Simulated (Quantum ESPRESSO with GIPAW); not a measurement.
## Solid-state NMR of NaBF4 (Ferruccite) by GIPAW

Aim: the magnetic shielding of every site in NaBF4 (Ferruccite).

Program: Quantum ESPRESSO with GIPAW 8.0dev (patched build). Level of theory: DFT, PBEsol, plane-wave PAW (pslibrary 1.0.0 recipes), scalar-relativistic, GIPAW; a patched development version of the program. Results are calculated unless marked as measured.

### 1. Set-up

It takes space group Cmcm (No. 63, orthorhombic). The conventional cell has a = 6.837 Å, b = 6.262 Å, c = 6.792 Å, α = 90.00°, β = 90.00°, γ = 90.00°. Nearest to Na lie 8 F at 2.28 to 2.61 Å. Nearest to F lie 1 B at 1.41 Å and 2 Na at 2.41 to 2.61 Å. Nearest to F lie 1 B at 1.41 Å and 2 Na at 2.28 to 2.53 Å. Nearest to B lie 4 F at 1.41 Å. Farther neighbours and most contacts between anions are not listed.

The cell is an entry of the Crystallography Open Database; it need not be the form that is stable at ambient conditions.

This structure had its atoms relaxed beforehand (DFT, PBEsol, plane-wave PAW (pslibrary 1.0.0 recipes), Quantum ESPRESSO with GIPAW), starting from the database entry, since shieldings follow bond lengths closely.

### 2. Self-consistent run

First the ground state. The response equations take the occupied wavefunctions as exact, so conv_thr is set much tighter than for an energy. No empty states are asked for: the response is solved without them. The mesh has a spacing of 0.47 Å⁻¹ at most. The PAW files were made with ld1.x from the pslibrary 1.0.0 recipes, with GIPAW reconstruction switched on (the recipe of F slightly mended, as the packaged one fails to give a sound file).

run_scf.py reads:

```python
from ase import Atoms
from ase.calculators.espresso import Espresso, EspressoProfile

atoms = Atoms(
    ['Na', 'Na', 'F', 'F', 'F', 'F', 'F', 'F', 'F', 'F', 'B', 'B'],
    cell=[
        [3.41840000, -3.13095000, 0.00000000],
        [3.41840000, 3.13095000, 0.00000000],
        [0.00000000, 0.00000000, 6.79160000],
    ],
    scaled_positions=[
        [0.65489652, 0.34510348, 0.75000000],
        [0.34510348, 0.65489652, 0.25000000],
        [0.80325259, 0.86196080, 0.25000000],
        [0.19674741, 0.13803920, 0.75000000],
        [0.86196080, 0.80325259, 0.75000000],
        [0.13803920, 0.19674741, 0.25000000],
        [0.70655278, 0.29344722, 0.41765493],
        [0.29344722, 0.70655278, 0.91765493],
        [0.29344722, 0.70655278, 0.58234507],
        [0.70655278, 0.29344722, 0.08234507],
        [0.16036687, 0.83963313, 0.75000000],
        [0.83963313, 0.16036687, 0.25000000],
    ],
    pbc=True,
)
atoms.calc = Espresso(
    profile=EspressoProfile(command='mpirun -np 4 pw.x -nk 4', pseudo_dir='./'),
    pseudopotentials={
        'Na': 'Na.pbesol-spn-kjpaw_psl.1.0.0-gipaw.UPF',
        'F': 'F.pbesol-n-kjpaw_psl.1.0.0-gipaw.UPF',
        'B': 'B.pbesol-n-kjpaw_psl.1.0.0-gipaw.UPF',
    },
    input_data={
        'control': {'calculation': 'scf', 'prefix': 'x', 'outdir': './tmp/'},
        'system': {'ecutwfc': 75, 'ecutrho': 450, 'nbnd': 40},
        'electrons': {'conv_thr': 1.0e-10, 'mixing_beta': 0.7, 'electron_maxstep': 100},
    },
    kpts=(3, 3, 2),
    koffset=(0, 0, 0),
)
print('energy', atoms.get_potential_energy(), 'eV')
```

ASE writes espresso.pwi from it and starts pw.x, whose log goes to espresso.pwo.

espresso.pwi reads:

```
&CONTROL
   calculation      = 'scf'
   outdir           = './tmp/'
   prefix           = 'x'
   pseudo_dir       = './'
/
&SYSTEM
   nbnd             = 40
   ecutwfc          = 75
   ecutrho          = 450
   ntyp             = 3
   nat              = 12
   ibrav            = 0
/
&ELECTRONS
   electron_maxstep = 100
   conv_thr         = 1e-10
   mixing_beta      = 0.7
/
&IONS
/
&CELL
/
&FCP
/
&RISM
/
ATOMIC_SPECIES
Na 22.98976928 Na.pbesol-spn-kjpaw_psl.1.0.0-gipaw.UPF
F 18.998403163 F.pbesol-n-kjpaw_psl.1.0.0-gipaw.UPF
B 10.81 B.pbesol-n-kjpaw_psl.1.0.0-gipaw.UPF

K_POINTS automatic
3 3 2  0 0 0

CELL_PARAMETERS angstrom
3.41840000000000 -3.13095000000000 0.00000000000000
3.41840000000000 3.13095000000000 0.00000000000000
0.00000000000000 0.00000000000000 6.79160000000000

ATOMIC_POSITIONS angstrom
Na 3.4184000000 -0.9699465186 5.0937000000  
Na 3.4184000000 0.9699465186 1.6979000000  
F 5.6923654524 0.1838124701 1.6979000000  
F 1.1444345476 -0.1838124701 5.0937000000  
F 5.6923654524 -0.1838124701 5.0937000000  
F 1.1444345476 0.1838124701 1.6979000000  
F 3.4184000000 -1.2934128531 2.8365452226  
F 3.4184000000 1.2934128531 6.2323452226  
F 3.4184000000 1.2934128531 3.9550547774  
F 3.4184000000 -1.2934128531 0.5592547774  
B 3.4184000000 2.1267486967 5.0937000000  
B 3.4184000000 -2.1267486967 1.6979000000
```

Launch:

```console
$ python run_scf.py
```

The log of the run:

```text
Warning: card &CELL ignored
Warning: card &FCP ignored
Warning: card &RISM ignored

     using ibrav=0 with symmetry is DISCOURAGED, use correct ibrav instead

     bravais-lattice index     =            0
     lattice parameter (alat)  =       8.7599  a.u.
     unit-cell volume          =     981.0648 (a.u.)^3
     number of atoms/cell      =           12
     number of atomic types    =            3
     number of electrons       =        80.00
     number of Kohn-Sham states=           40
     kinetic-energy cutoff     =      75.0000  Ry
     charge density cutoff     =     450.0000  Ry
     scf convergence threshold =      1.0E-10
     mixing beta               =       0.7000
     number of iterations used =            8  plain     mixing
     Exchange-correlation= SLA-PW-PSX-PSC
                           (   1   4  10   8   0   0   0)
[...]
Na                9.00    22.98977     Na( 1.00)
     F                 7.00    18.99840     F ( 1.00)
     B                 3.00    10.81000     B ( 1.00)

      8 Sym. Ops., with inversion, found ( 4 have fractional translation)
[...]
number of k points=     8
[...]
Dense  grid:   158155 G-vectors     FFT dimensions: (  60,  60,  90)

     Smooth grid:    85997 G-vectors     FFT dimensions: (  50,  50,  72)

     Initial potential from superposition of free atoms

     starting charge      79.9866, renormalised to      80.0000
     Starting wfcs are   50 randomized atomic wfcs

     Self-consistent Calculation

     iteration #  1     ecut=    75.00 Ry     beta= 0.70
     Davidson diagonalization with overlap
     ethr =  1.00E-02,  avg # of iterations =  2.0

     total energy              =    -710.42920964 Ry
     estimated scf accuracy    <       0.86168040 Ry

     iteration #  2     ecut=    75.00 Ry     beta= 0.70
     Davidson diagonalization with overlap
     ethr =  1.08E-03,  avg # of iterations =  3.0

     total energy              =    -710.72470507 Ry
     estimated scf accuracy    <       0.58465374 Ry

     iteration #  3     ecut=    75.00 Ry     beta= 0.70
     Davidson diagonalization with overlap
     ethr =  7.31E-04,  avg # of iterations =  2.0

     total energy              =    -710.81462074 Ry
     estimated scf accuracy    <       0.01139990 Ry

[...]
total energy              =    -710.82536088 Ry
[...]
iteration # 13     ecut=    75.00 Ry     beta= 0.70
     Davidson diagonalization with overlap
     ethr =  3.37E-13,  avg # of iterations =  5.0

     total energy              =    -710.82536088 Ry
     estimated scf accuracy    <          5.3E-10 Ry

     iteration # 14     ecut=    75.00 Ry     beta= 0.70
     Davidson diagonalization with overlap
     ethr =  3.37E-13,  avg # of iterations =  4.0

     End of self-consistent calculation
     [one-electron energies left out]

!    total energy              =    -710.82536088 Ry
     total all-electron energy =     -2342.022449 Ry
     estimated scf accuracy    <          1.7E-11 Ry

     The total energy is the sum of the following terms:
     one-electron contribution =    -367.74237030 Ry
     hartree contribution      =     224.73595124 Ry
     xc contribution           =    -110.62467394 Ry
     ewald contribution        =    -333.00471882 Ry
     one-center paw contrib.   =    -124.18954906 Ry

     convergence has been achieved in  14 iterations
[...]
JOB DONE.
```

Run time: 34 s. Hardware: 4 MPI ranks of Arm Neoverse V1, shared host; peak memory 0.78 GiB; 2.2 min of CPU time.

It converged in 14 cycles to an estimated accuracy of 2e-11 Ry, on 8 irreducible k-points.

(Continued in part 2 of 2.)

[Banner, clock, file and message-heading lines were taken out of the pw.x and gipaw.x logs.]

[Logs are printed without paths, hosts, clocks, repeated set-up lines and the standing remarks that a program may print on its own settings, such as how far it seeks lower states.]

[Hosts, paths, dates, database ids (printed as entryN), source tags and the programs' standing remarks are cut or masked in the printed files.]

[Where no reference line passes its bar on scatter, no shift is given, so a measured shift of this compound may stand uncompared.]
